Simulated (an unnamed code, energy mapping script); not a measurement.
# CrSBr monolayer: energy mapping under PBE+U with a computed U, part 3 of 3

Aim: the exchange couplings of CrSBr monolayer from the energies of a few collinear orders, and the ordering temperature that they give.

PBE with U on Cr d by linear response, ortho-atomic projectors; plane waves, U on orthogonalised atomic orbitals unless named otherwise, collinear spin, no spin–orbit coupling.

So far. Step 9 (Order 6: parallel, cell C of 12 atoms): The run ends ferromagnetic. For each magnetic atom its energy differs from the parallel run of the first cell by 2.75 meV, an error that one common reference would have brought in. Step 10 (Order 7: compensated +−+−, cell C of 12 atoms): The run ends antiferromagnetic, 37.17 meV a magnetic atom above the parallel order of its cell.

**11. Uncompensated +++− start in cell C (12 atoms)**

Level of this step: PBE with U = 3.92 eV on Cr d, ortho-atomic projectors (unnamed code).

This order reverses 0 of the 2 neighbours at 3.54 Å, 2 of the 4 neighbours at 3.60 Å and 1 of the 2 neighbours at 4.75 Å, counted for an average magnetic atom.

The input, input.yaml:

```yaml
crystal:
  lattice:
    - [3.540456, 0.0, 0.0]
    - [0.0, 9.510944, 0.0]
    - [0.0, 0.0, 20.607928]
  atoms:
    - { symbol: Cr, position: [0.5, 0.0, 0.45061], spin: 3.0 }
    - { symbol: Cr, position: [0.5, 0.5, 0.45061], spin: 3.0 }
    - { symbol: S, position: [0.5, 0.25, 0.471284] }
    - { symbol: S, position: [0.5, 0.75, 0.471284] }
    - { symbol: S, position: [0.0, 0.0, 0.528716] }
    - { symbol: S, position: [0.0, 0.5, 0.528716] }
    - { symbol: Br, position: [0.0, 0.0, 0.363938] }
    - { symbol: Br, position: [0.0, 0.5, 0.363938] }
    - { symbol: Cr, position: [0.0, 0.25, 0.54939], spin: 3.0 }
    - { symbol: Cr, position: [0.0, 0.75, 0.54939], spin: -3.0 }
    - { symbol: Br, position: [0.5, 0.25, 0.636062] }
    - { symbol: Br, position: [0.5, 0.75, 0.636062] }
magnetization:
  spin_polarized: true
kpoints:
  mp_grid: { grid: [7, 3, 1] }
hamiltonian:
  xc: pbe
  hubbard:
    sites:
      - { species: Cr, l: d, u_eff: 3.92 }
      - { site: 0, l: d, u_eff: 3.92, starting_ns: [{ spin: up, occupation_matrix: cr1_major }, { spin: down, occupation_matrix: cr1_minor }] }
      - { site: 1, l: d, u_eff: 3.92, starting_ns: [{ spin: up, occupation_matrix: cr1_major }, { spin: down, occupation_matrix: cr1_minor }] }
      - { site: 8, l: d, u_eff: 3.92, starting_ns: [{ spin: up, occupation_matrix: cr5_major }, { spin: down, occupation_matrix: cr5_minor }] }
      - { site: 9, l: d, u_eff: 3.92, starting_ns: [{ spin: up, occupation_matrix: cr5_minor }, { spin: down, occupation_matrix: cr5_major }] }
    projectors: ortho-atomic
    occupation_matrices:
      cr1_major:
        matrix:
          - [0.864, 0.0, 0.0, -0.211, 0.0]
          - [0.0, 0.544, 0.0, 0.0, 0.0]
          - [0.0, 0.0, 0.982, 0.0, 0.0]
          - [-0.211, 0.0, 0.0, 0.626, 0.0]
          - [0.0, 0.0, 0.0, 0.0, 0.988]
      cr1_minor:
        matrix:
          - [0.099, 0.0, 0.0, 0.076, 0.0]
          - [0.0, 0.248, 0.0, 0.0, 0.0]
          - [0.0, 0.0, 0.058, 0.0, 0.0]
          - [0.076, 0.0, 0.0, 0.196, 0.0]
          - [0.0, 0.0, 0.0, 0.0, 0.058]
      cr5_major:
        matrix:
          - [0.864, 0.0, 0.0, -0.211, 0.0]
          - [0.0, 0.544, 0.0, 0.0, 0.0]
          - [0.0, 0.0, 0.982, 0.0, 0.0]
          - [-0.211, 0.0, 0.0, 0.626, 0.0]
          - [0.0, 0.0, 0.0, 0.0, 0.988]
      cr5_minor:
        matrix:
          - [0.099, 0.0, 0.0, 0.076, 0.0]
          - [0.0, 0.248, 0.0, 0.0, 0.0]
          - [0.0, 0.0, 0.058, 0.0, 0.0]
          - [0.076, 0.0, 0.0, 0.196, 0.0]
          - [0.0, 0.0, 0.0, 0.0, 0.058]
scf:
  occupations: { method: fermi_dirac, width: 0.05 }
output:
  eigenvalues: true
```

Run with:

```bash
dft run input.yaml --threads 4 --pin off --max-ram 8192MiB --backend cpu --events-out ev --progress --plain --runs-dir out
```

Numbers of over 12 decimals in the logs are rounded to 6 here.

The log of the run:

```text
[...]
Crystal: 12 atoms, lattice volume = 693.932 Å³
Basis set: ecut = 420 eV, 13485 PW (Γ)
Bands: 72, of which v1, the nominal top of the filled ones, is band 54 counted from 1 (53 counted from 0)
Symmetry: 4 space group operations
[...]
k-points: 8 of 21
[...]
Starting moments: Σ|m| = 12 μB on 4 of 12 sites
[...]
k-point 1 ↑: bands = [... 50 lower, -2.8342, -2.6768, -2.5429, -2.2478, -2.1721, -2.1525, -1.9590, -0.5435, ... 14 higher]
  k-point 2 ↑: bands = [... 50 lower, -2.7621, -2.6002, -2.4745, -2.3204, -2.2726, -2.2688, -1.8942, -1.0016, ... 14 higher]
  k-point 7 ↓: bands = [... 50 lower, -2.5309, -0.2216, 0.1908, 1.3297, 1.7294, 1.7534, 1.9515, 2.1234, ... 14 higher]
Occupation matrices written to <dir>
[key lines of the parts left out:]
SCF converged after 16 iterations
Magnetization: 6.0000 μB (57.0000 up, 51.0000 down)
Free energy (F): -28251.986622 eV
Fermi energy:    -1.471327 eV
```

Elapsed: 31 s, on 4 threads of Arm Neoverse V2, shared host; peak memory 1.7 GiB.

The run ends ferrimagnetic, 34.28 meV a magnetic atom above the parallel order of its cell.

**12. Mapping onto a Heisenberg model**

Each energy difference is a sum of couplings weighted by the pairs that the order reverses. A few near shells are fitted to the differences by least squares. Energies are those extrapolated to zero occupation width, not the free energies F.

The orders side by side; each is measured from the parallel order in the same cell and on the same mesh:

```
                       order  atoms  energy (meV a magnetic atom)  moments (μB)  moments kept as typed  opposed neighbours at 3.54, 3.60, 4.75 Å
          parallel in cell A     12                          0.00          2.97                    yes                                   0, 0, 0
  compensated +−+− in cell A     12                         69.89          2.93                    yes                                   2, 2, 2
uncompensated +++− in cell A     12                         49.70  2.90 to 2.95                    yes                                   1, 2, 1
          parallel in cell B      6                          0.00          2.97                    yes                                   0, 0, 0
    compensated +− in cell B      6                         62.01          2.92                    yes                                   0, 4, 0
          parallel in cell C     12                          0.00          2.97                    yes                                   0, 0, 0
  compensated +−+− in cell C     12                         37.17          2.97                    yes                                   0, 2, 2
uncompensated +++− in cell C     12                         34.28  2.94 to 2.99                    yes                                   0, 2, 1
```

Fitted to E = −Σ J e·e over ordered pairs of unit vectors (J > 0 favours parallel moments):

```csv
pair,distance (Å),neighbours,J (meV)
Cr–Cr,3.54,2,8.09
Cr–Cr,3.60,4,7.74
Cr–Cr,4.75,2,1.58
```

These orders cannot tell some unfitted shells from fitted ones: the value at 3.54 Å holds J(3.54) − 2 J(5.93), the value at 3.60 Å holds J(3.60) + J(6.16) + J(7.63) and the value at 4.75 Å holds J(4.75) + 2 J(5.93); other unfitted shells add to the values wholly or in part. No temperature is drawn.

**13. Comparison**

The first set of orders, under PBE+U (3.5 eV), took 15 min of CPU time summed over its finished orders (seed run apart), these 13 min, beside 25 min for the response run.

```
        quantity  this set  first set
J at 3.54 Å, meV      8.09       7.62
J at 3.60 Å, meV      7.74       7.59
J at 4.75 Å, meV      1.58       2.15
```

The coupling that led in the first set goes from 7.62 to 8.09 meV.

**14. Results**

* lowest order tried: parallel
* largest fitted value (a combination of shells), Cr–Cr at 3.54 Å: 8.09 meV

What this shows: Of the orders tried, CrSBr monolayer prefers parallel moments under PBE+U (3.92 eV, computed). The coupling at 3.54 Å is 1.1 times that of the first set, at 2.6 times the CPU time. The largest fitted value is 8.1 meV, at 3.54 Å. It is a combination of shells that these orders cannot split, so neither its size nor its sign can be laid on that pair alone. The orders also reverse pairs at 5.93 and 6.16 Å, which are not fitted, so the fitted values hold their part too. No fitted order reverses the pairs at 7.08 Å, so their coupling is unknown and is set to zero in the model. The 5 differences hold only 3 independent equations for a pair model, so the fit of 3 couplings has none to spare and its small miss tests the pair form alone. In the fitted orders moments change by up to 2.5 % against the parallel run of the same cell, so their size stays put. With a near shell that the orders cannot separate, no temperature is given.

[Logs and program files are shortened in this print: banners, set-up blocks, solver, clock and traceback lines can be left out without a mark of their own.]

[Logs are printed without paths, hosts, clocks, repeated set-up lines and the standing remarks that a program may print on its own settings, such as how far it seeks lower states.]

[Hosts, paths, dates, database ids (printed as entryN), source tags and the programs' standing remarks are cut or masked in the printed files.]

[Where a cell is said to come from a database of computed structures, the database is the Materials Project.]
